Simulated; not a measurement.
# Bands by layer and vacuum level of bilayer VClO, part 4 of 4

How far below the vacuum do the levels of bilayer VClO lie, and where along the normal do they sit?

DFT, PBEsol+U, plane-wave PAW, default files, scalar-relativistic.

So far, gap on the k-mesh (eV): step 3 (relaxation) 1.42.

### 4. Layer-resolved bands, DOS and potential (continued)

Maxima picked by a test of local sharpness, so broad peaks and shoulders can be missing; peaks within 0.45 eV of a curve's cut are left out. Valence peaks, by row:

```csv
photon energy (eV),binding energy (eV),height (% of the maximum within 13 eV),main shell,its share (%)
21.2,4.45,67.5,O 2p,49.19
21.2,2.4,100,Cl 3p,62.8
21.2,0.6497,37.67,V 3d,56.79
150,17.8,37.95,O 2s,88.6
150,14.5,31.18,Cl 3s,89.25
150,4.45,76,O 2p,38.23
150,2.4,100,Cl 3p,52.21
150,0.6997,70.54,V 3d,80.59
900,17.8,74.99,O 2s,95.08
900,14.5,111.4,Cl 3s,96.52
900,4.4,54.31,Cl 3p,59.2
900,2.4,100,Cl 3p,81.28
900,0.6997,35.31,V 3d,59.51
1487,17.8,92,O 2s,94.98
1487,14.5,173,Cl 3s,97.3
1487,4.4,51.87,Cl 3p,64.84
1487,2.4,100,Cl 3p,84.88
1487,0.6497,29.53,V 3d,50.03
8048,17.8,210.4,O 2s,91.35
8048,14.5,775.6,Cl 3s,98.17
8048,4.4,55.33,Cl 3p,60.73
8048,2.4,100,Cl 3p,84.62
8048,0.6497,20.59,Cl 3p,58.57
```

The planar mean, electrostatic potential oscillates, so the rows of the table below give means over windows of 1.9 Å about each position, cut where the curve ends. Its maxima inside the range that stand out by 2 % of the span (Å: eV): 8.3: 0.0576, 10.2: -7.59, 12.0: -0.130, 14.0: 5.45, 16.1: -0.130, 17.9: -7.59, 19.8: 0.0576. Its minima: 7.6: -3.76, 9.7: -8.77, 10.7: -8.82, 12.7: -3.81, 15.4: -3.81, 17.4: -8.82, 18.4: -8.77, 20.5: -3.76.

From the valence-band maximum. The planar mean, electrostatic potential by z; means over each step:

```csv
z (Å),"planar mean, electrostatic potential (eV)"
0.95,6.52
2.85,6.52
4.75,6.52
6.65,3.08
8.55,-3.17
10.45,-7.69
12.35,-2.26
14.25,2.50
16.15,-3.04
18.05,-7.82
19.95,-2.41
21.85,5.04
23.75,6.52
25.65,6.52
27.55,6.52
```

The intensity has structure finer than the step of the table below, so its rows give means over 1 eV, whole bins alone (the curve runs from -20.7 to 1.38 eV). Peaks (eV: height): Cl K-beta -2.5: 99.9; Cl K-beta, E along x -4.0: 79.3; Cl K-beta, E along y -2.3: 138; Cl K-beta, E along z -2.8: 109; Cl L2,3 -14.5: 100.0.

Shapes are the site's partial DOS without matrix elements, which overweights lines from ligand s bands. Table of intensity by emission energy less the core level's binding energy, zero at the valence-band maximum; means over each step; 7 of 10 lines; values in % of the unpolarised maximum:

```csv
emission energy less the core level's binding energy (eV),Cl K-beta,"Cl K-beta, E along x","Cl K-beta, E along y","Cl K-beta, E along z","Cl L2,3",V L-alpha,O K
-20,0.135,0.132,0.124,0.148,0.375,0.409,0.0954
-19,0.169,0.152,0.146,0.208,0.584,1.48,0.207
-18,0.210,0.179,0.183,0.267,0.993,5.22,0.409
-17,0.221,0.212,0.197,0.255,1.96,2.92,0.223
-16,0.270,0.274,0.222,0.314,6.63,0.856,0.165
-15,0.458,0.463,0.296,0.614,56.3,2.04,0.271
-14,0.499,0.494,0.326,0.676,51.3,2.07,0.285
-13,0.417,0.434,0.349,0.469,5.79,0.511,0.256
-12,0.478,0.508,0.420,0.507,1.82,0.358,0.321
-11,0.601,0.648,0.526,0.630,0.907,0.380,0.432
-10,0.796,0.870,0.683,0.836,0.546,0.483,0.626
-9,1.12,1.25,0.933,1.19,0.367,0.715,1.02
-8,1.75,1.98,1.39,1.88,0.270,1.40,2.15
-7,3.43,3.85,2.53,3.90,0.256,6.47,11.9
-6,8.63,9.92,5.17,10.8,0.491,22.2,53.9
-5,27.2,40.3,11.9,29.3,0.748,39.3,88.7
-4,52.6,76.4,28.5,52.9,0.929,43.2,80.3
-3,85.5,70.6,86.9,98.9,1.28,40.0,71.5
-2,75.9,47.8,114,65.4,0.562,33.4,51.2
-1,24.3,20.8,36.7,15.4,0.188,72.1,16.6
0,10.4,9.96,15.6,5.79,0.110,45.6,12.4
```

Recipe: projected DOS times atomic cross section and asymmetry factor (unpolarised light, 54.7° from the beam), occupied states only, Fermi edge at 300 K, a Lorentzian width of 0.2 eV growing by 0.03 eV per eV of binding energy, and a resolution of 0.3 eV. Each atom is damped by exp[−depth/(λ cos θ)], θ = 0° from the normal, λ from the universal curve. Curves are cut 10 eV under the photon energy, above any shell that the free atom's threshold puts out of reach, or at the lower edge of the window: 11.2 eV at 21.2 eV, 20.7 eV at 150 eV, 20.7 eV at 900 eV, 20.7 eV at 1486.7 eV and 20.7 eV at 8047.8 eV. A star in tables and legends marks shells that hold the states left over by the projection (0.6 % of the filled ones), a stand-in for orbitals that the files don't project on. Matrix elements of the solid and inelastic losses aren't modelled, nor non-dipole terms, which matter above 3 keV.

How the area divides among the shells (%):

```csv
shell,21.2 eV,150 eV,900 eV,1486.7 eV,8047.8 eV
Cl 3s,0.0,7.4,25.4,34.0,62.0
Cl 3p,43.3,24.1,33.4,29.9,12.0
V 4s,0.0,0.3,1.1,1.5,3.7
V 3d,18.0,33.5,10.9,6.6,0.7
O 2s,0.0,11.9,22.2,23.3,20.7
O 2p,38.6,22.8,6.9,4.5,0.8
```

Regions along c: top from 17.9 to 24.5 Å, middle from 11.4 to 16.7 Å.

The largest force component on a free atom is 0.061 eV/Å. The relaxation held a dispersion term that this run leaves out, so the two needn't agree; the term doesn't enter the levels.

### 5. A slab without images along the normal

Cutting the Coulomb interaction along the normal removes the images by another route.

Input file input.yaml:

```yaml
crystal:
  lattice:
    - [3.2976042475, 0.0, 0.0]
    - [0.0, 3.7479997306, 0.0]
    - [0.0, 0.0, 28.097378]
  atoms:
    - { symbol: Cl, position: [0.5, 0.5, 0.7303349452] }
    - { symbol: V, position: [0.0, 0.5, 0.6698473925], spin: 2.0 }
    - { symbol: O, position: [0.0, 0.0, 0.6491867758] }
    - { symbol: O, position: [0.5, 0.5, 0.6246444612] }
    - { symbol: V, position: [0.5, 0.0, 0.6039957675], spin: 2.0 }
    - { symbol: Cl, position: [0.0, 0.0, 0.543820445] }
    - { symbol: Cl, position: [0.5, 0.5, 0.456179555] }
    - { symbol: V, position: [0.0, 0.5, 0.3960042325], spin: 2.0 }
    - { symbol: O, position: [0.0, 0.0, 0.3753555388] }
    - { symbol: O, position: [0.5, 0.5, 0.3508132242] }
    - { symbol: V, position: [0.5, 0.0, 0.3301526075], spin: 2.0 }
    - { symbol: Cl, position: [0.0, 0.0, 0.2696650548] }
  periodic: [true, true, false]
magnetization:
  spin_polarized: true
kpoints:
  mp_grid: { grid: [8, 8, 1] }
scf:
  occupations: { method: fermi_dirac, width: 0.02 }
  n_extra_bands: 12
hamiltonian:
  xc: pbesol
  pseudopotentials: { kind: paw }
  hubbard:
    projectors: ortho-atomic
    sites: [{ species: V, l: d, u_eff: 3.25 }]
output:
  forces: true
  write_potential: true
  volumetric_format: []
  dos:
    projected: true
    de: 0.05
    e_range: [-30, 12]
    method: { smearing: { sigma: 0.12, scheme: gaussian } }
```

On the command line:

```
$ dft run input.yaml --threads 4 --pin off --max-ram 14336MiB --backend cpu --events-out ev --progress --plain --runs-dir out
```

Numbers of over 12 decimals in the logs are rounded to 6 here.

The log of the run:

```text
Warning: crystal.periodic: the lattice vector that does not repeat stood 0.000° off the slab's normal, 28.097 Å along it as the deck builds it. The run solves the slab on a vector along the normal, 49.687 Å long, with every atom where it was (on the deck's vector they left 15.15 Å outside them, and the widest stretch free of ions among them is 2.46 Å). A fractional position that the run reports is one of the run's ce [...]
[...]
crystal.periodic: the lattice vector that does not repeat stood 0.000° off the slab's normal, 28.097 Å along it as the deck builds it. The run solves the slab on a vector along the normal, 49.687 Å long, with every atom where it was (on the deck's vector they left 15.15 Å outside them, and the widest stretch free of ions among them is 2.46 Å). A fractional position that the run reports is one of the run's cell, which [...]
[...]
Crystal: 12 atoms, lattice volume = 614.105 Å³
Basis set: ecut = 420 eV, 12129 PW (Γ), exchange–correlation on 48×54×720 points (8 copies of the dense FFT grid, shifted against one another)
Bands: 64, of which v1, the nominal top of the filled ones, is band 52 counted from 1 (51 counted from 0)
Symmetry: 8 space group operations
[...]
k-points: 25 of 64
[...]
Starting moments: Σ|m| = 8 μB on 4 of 12 sites
[...]
SCF iter   1: F=—  HF=-18033.250399 eV  |F-HF|=—  |Δ(HF+E_count)|=         —  Δρ=3.54e-2 (↑3.54e-2 ↓3.35e-2)  dr2=2.95e1  dr2_m=6.31e-1  M=8.000 μB ∫|m|=8.743 μB  β_m=0.30  ethr=3.10e-3  ⟨swp⟩=11.1  Hψ=18916  notcnv=0
[...]
SCF iter  19: F=-18031.062842 eV  HF=-18031.062842 eV  |F-HF|=2.72e-9  |Δ(HF+E_count)|=   5.42e-8  Δρ=2.17e-6 (↑2.14e-6 ↓2.17e-6)  dr2=3.08e-8  dr2_m=1.99e-8  M=8.000 μB ∫|m|=8.399 μB  ethr=9.62e-11  ⟨swp⟩=23.9  Hψ=32179  notcnv=0
SCF 1 converged in 19 iterations: F = -18031.062842 eV  dr2 = 3.08e-8
[...]
Symmetry: 4 space group operations
k-points: 25 of 64 (time reversal used)
[...]
SCF iter   4: F=-18031.062842 eV  HF=-18031.062842 eV  |F-HF|=3.69e-9  |Δ(HF+E_count)|=   2.07e-7  Δρ=4.91e-7 (↑4.91e-7 ↓2.72e-7)  dr2=4.49e-9  dr2_m=2.04e-10  M=8.000 μB ∫|m|=8.400 μB  ethr=9.62e-11  ⟨swp⟩=1.3  Hψ=6653  notcnv=0
[...]
SCF converged after 19 iterations
Magnetization: 8.0000 μB (56.0000 up, 48.0000 down)
Absolute magnetization: 8.3989 μB (∫|ρ↑−ρ↓|, with the PAW one-centre terms)
[...]
Per-site moments (μB) at R_I (Å): [(-0.011862, 0.976762), (1.529510, 0.809264), (-0.018197, 0.809264), (-0.018522, 0.809223), (1.528814, 0.809223), (-0.012049, 0.974168), (-0.012049, 0.974168), (1.528814, 0.809223), (-0.018522, 0.809223), (-0.018197, 0.809264), (1.529510, 0.809264), (-0.011862, 0.976762)]
Free energy (F): -18031.062842 eV
[...]
Internal energy: -18031.062842 eV  (E = F + TS)
E sigma→0 (E₀):  -18031.062842 eV
Fermi energy:    -5.823817 eV
[...]
--- Forces (eV/Å), atoms counted from 1 ---
  atom   1  Cl     0.00000000     0.00000000     0.06116558
  atom   2  V      0.00000000     0.00000000     0.05258712
  atom   3  O      0.00000000     0.00000000     0.01115336
  atom   4  O      0.00000000     0.00000000     0.00159703
  atom   5  V      0.00000000     0.00000000     0.02703162
  atom   6  Cl     0.00000000     0.00000000    -0.00205099
  atom   7  Cl     0.00000000     0.00000000     0.00205099
  atom   8  V      0.00000000     0.00000000    -0.02703162
  atom   9  O      0.00000000     0.00000000    -0.00159703
  atom  10  O      0.00000000     0.00000000    -0.01115336
  atom  11  V      0.00000000     0.00000000    -0.05258712
  atom  12  Cl     0.00000000     0.00000000    -0.06116558
  max |Σ_I F_I| component: 2.08e-17 eV/Å
--- Band table (eV; the first three rows and the last of 50) ---
  k-point 0 ↑: bands = [... 48 lower, -8.1974, -8.1644, -8.1622, -8.0836, -7.7398, -7.7397, -7.1513, -7.1504, ... 8 higher]
  k-point 1 ↑: bands = [... 48 lower, -8.2002, -8.1611, -7.7180, -7.6818, -7.6112, -7.6086, -7.1148, -7.1062, ... 8 higher]
  k-point 2 ↑: bands = [... 48 lower, -8.1836, -8.1743, -7.3122, -7.3069, -7.1702, -7.1618, -7.1505, -7.1337, ... 8 higher]
  k-point 24 ↓: bands = [... 48 lower, -3.8981, -3.8981, -3.8876, -3.8876, -2.3774, -2.3774, -2.3641, -2.3641, ... 8 higher]
  the weakly bound empty levels are not read free of the cell's end (hubbard_term)
Occupation matrices written to <dir>
```

Elapsed: 7.4 min, on 4 threads of Arm Neoverse V1, shared host; peak memory 5.4 GiB; 29 min of CPU time.

This step gave:

- free energy: -18031.0628 eV
- Fermi energy: -5.824 eV
- absolute magnetization: 8.399 μB

The DOS has structure finer than the step of the table below, so its rows give means over 1 eV, whole bins alone (the curve runs from -20.7 to 2.68 eV). Peaks (eV: height): total -17.7: 11.2, -14.5: 15.3, -4.4: 13.9, -2.3: 19.6; Cl 3p -2.9: 9.57, -2.3: 12.1; O 2p -5.6: 5.61, -4.4: 6.30, -2.5: 6.27, -0.3: 1.65; V 3d -4.4: 2.67, -2.9: 2.19, -0.8: 6.39, 2.0: 4.08; V 4s -18.5: 0.642, -14.6: 0.742, -5.6: 0.290, -4.5: 0.260.

* holds the states left over by the projection beside any projected weight of its own. DOS against E, zero at the valence-band maximum; means over each step; 7 of 8 lines; values in states/eV/cell:

```csv
E (eV),total,Cl 3p,O 2p,V 3d,V 4s,V 4p*,Cl 3s
-20,0,0,0,0,0,0,0
-19,1.05,0.00148,0.00431,0.0200,0.237,0.0108,0.00124
-18,6.41,0.00604,0.0271,0.378,0.355,0.0751,0.00427
-17,0.539,2.1e-4,0.00113,0.0509,0.00181,0.00316,1.3e-4
-16,0,0,0,0,0,0,0
-15,4.43,0.0220,0.00732,0.0802,0.244,0.0114,4.02
-14,3.57,0.0196,0.00489,0.104,0.0696,0.00894,3.35
-13,0,0,0,0,0,0,0
-12,0,0,0,0,0,0,0
-11,0,0,0,0,0,0,0
-10,0,0,0,0,0,0,0
-9,0,0,0,0,0,0,0
-8,0,0,0,0,0,0,0
-7,0.518,0.0200,0.320,0.141,0.0304,0.00502,8.1e-4
-6,4.64,0.245,3.11,0.995,0.192,0.0651,0.0217
-5,8.56,1.78,4.71,1.69,0.183,0.123,0.0363
-4,10.3,3.85,4.21,1.85,0.169,0.118,0.0473
-3,13.0,7.39,3.63,1.61,0.130,0.143,0.0747
-2,11.2,7.16,2.68,1.23,0.0296,0.106,0.0250
-1,4.84,0.786,0.653,3.33,0.0251,0.0337,0.00567
0,2.91,0.450,0.609,1.79,0.0266,0.0268,0.00263
1,0.370,0.00591,0.0105,0.344,6.6e-4,0.00589,2.7e-4
2,3.34,0.149,0.159,2.91,0.0200,0.0533,0.00116
```

Simulated valence spectra by photon energy, shown to 13 eV, since a deeper line would dwarf them at some energies; the 100 % can be that line's tail at the edge; this run's widths, added to any smearing of the DOS itself: Gaussian 0.2 eV, Lorentzian 0.1 eV plus 0.08 an eV of depth. The intensity by binding energy, zero at the valence-band maximum; values in % of the maximum within 13 eV:

```csv
binding energy (eV),21.2 eV,150 eV,600 eV,1486.7 eV,5950 eV
-1.0,1.15,1.75,1.46,1.52,2.38
-0.5,1.81,3.04,2.31,2.20,2.98
0.0,9.26,21.4,12.8,9.40,8.15
0.5,27.2,64.2,38.6,27.9,21.0
1.0,19.8,47.3,29.2,21.5,16.3
1.5,20.4,27.0,23.4,21.9,20.1
2.0,70.9,68.8,72.7,73.6,66.1
2.5,97.4,98.0,96.7,96.5,89.3
3.0,76.4,80.0,78.8,79.7,81.4
3.5,54.8,61.4,54.9,54.1,56.6
4.0,51.7,62.8,49.8,47.1,49.9
4.5,54.7,69.2,50.8,46.8,50.9
5.0,37.8,51.6,33.0,29.0,34.9
5.5,26.0,37.7,21.1,17.8,25.0
6.0,18.4,27.7,15.1,12.9,20.4
6.5,9.68,15.1,8.62,7.81,13.7
7.0,4.62,7.28,4.60,4.71,9.61
7.5,2.26,3.60,2.77,3.40,8.19
8.0,1.43,2.39,2.19,3.09,8.35
8.5,1.02,1.86,1.98,3.12,9.13
9.0,0.781,1.59,1.95,3.33,10.4
9.5,0.622,1.46,2.04,3.72,12.1
10.0,0.509,1.43,2.23,4.29,14.4
10.5,0.426,1.47,2.55,5.13,17.8
11.0,0.362,1.61,3.04,6.36,22.5
11.5,-,1.87,3.81,8.21,29.7
12.0,-,2.32,5.04,11.2,41.2
12.5,-,3.11,7.18,16.3,61.2
```

The planar mean, electrostatic potential oscillates, so the rows of the table below give means over windows of 1.93 Å about each position, cut where the curve ends. Its maxima inside the range that stand out by 2 % of the span (Å: eV): 8.3: -0.0662, 10.2: -7.55, 12.0: -0.107, 14.1: 5.45, 16.0: -0.0866, 17.9: -7.59, 19.7: 0.0532. Its minima: 7.6: -3.75, 9.7: -8.78, 10.6: -8.73, 12.8: -3.77, 15.3: -3.83, 17.4: -8.82, 18.4: -8.80, 20.4: -3.74.

From the valence-band maximum. Table of planar mean, electrostatic potential by z; means over each step:

z (Å), planar mean, electrostatic potential (eV) and a bar from the least value:
```
     0.96       6.52 ##############################
     2.90       6.52 ##############################
     4.83       6.51 ##############################
     6.76       2.51 #####################
     8.69      -3.54 ########
    10.62      -7.30 
    12.55      -1.69 ############
    14.48       1.85 ####################
    16.41      -3.67 ########
    18.34      -7.23 
    20.27      -1.55 ############
    22.20       6.01 #############################
    24.13       6.52 ##############################
    26.06       6.52 ##############################
    27.99       6.52 ##############################
    29.92       6.52 ##############################
    31.85       6.52 ##############################
    33.78       6.52 ##############################
    35.71       6.52 ##############################
    37.64       6.52 ##############################
    39.57       6.52 ##############################
    41.50       6.52 ##############################
    43.43       6.52 ##############################
    45.36       6.52 ##############################
    47.29       6.52 ##############################
    49.22       6.52 ##############################
```

Spectra as before, but with a recipe of its own (widths, and in some runs the light), which changes peak heights and what is resolved: Gaussian 0.2 eV, Lorentzian 0.1 eV plus 0.08 times the binding energy, linear light, analyser at 10°, emission 0° from the normal, Fermi edge at 300 K; some photon energies differ too.

Side by side:

```csv
quantity,this run,base run,difference
"ionisation potential, upper face (eV)",6.524,6.5241,-1.0e-4
upper vacuum level less the lowest empty level (Kohn–Sham affinity) (eV),5.0992,5.0993,-1.0e-4
gap on the k-mesh (eV),1.4248,1.4248,-6.2e-5
```

The ionisation potential, upper vacuum level less the lowest empty level (Kohn–Sham affinity) and gap on the k-mesh move by 0.00 eV at most against the base run, so this change doesn't matter for them.

### 6. Results

| Item | Value |
| --- | --- |
| ionisation potential | 6.52 eV |
| electron affinity (Kohn–Sham) | 5.10 eV |

**Reading.** The valence top of bilayer VClO lies 6.52 eV below the vacuum and the lowest empty level 5.10 eV. At 21.2 eV the valence spectrum has its highest listed peaks within 10.8 eV at 0.6 eV (V 3d), 2.4 eV (Cl 3p) and 4.4 eV (mixed, O 2p leading). At 1486.7 eV the valence spectrum has its highest listed peaks within 13 eV at 0.6 eV (V 3d), 2.4 eV (Cl 3p) and 4.4 eV (Cl 3p), and the deeper Cl 3s line at 14.5 eV is higher still. The shell named is the one with most of the intensity, cross sections included, not always the one with most states there. In the main run, from 1486.7 eV towards hard X-rays the Cl 3s share grows by 28 points, as its cross section falls more slowly with photon energy than those of the shells it gains on. With Coulomb interaction cut along the normal, the ionisation potential stays within 0.02 eV. The state is magnetic, reached from one typed start. The metal moments are parallel here, while many such compounds order antiferromagnetically, which changes gaps and band edges. The affinity uses the Kohn–Sham gap, which is too small, so the true affinity is lower and the true ionisation potential usually higher.

[Logs are printed without paths, hosts, clocks, repeated set-up lines and the standing remarks that a program may print on its own settings, such as how far it seeks lower states.]

[Hosts, paths, dates, database ids (printed as entryN), source tags and the programs' standing remarks are cut or masked in the printed files.]

[Maps of the electrostatic potential energy from the program leave out the sawtooth potential of an applied field or a dipole correction, so their vacuum need not be flat; work functions include it.]
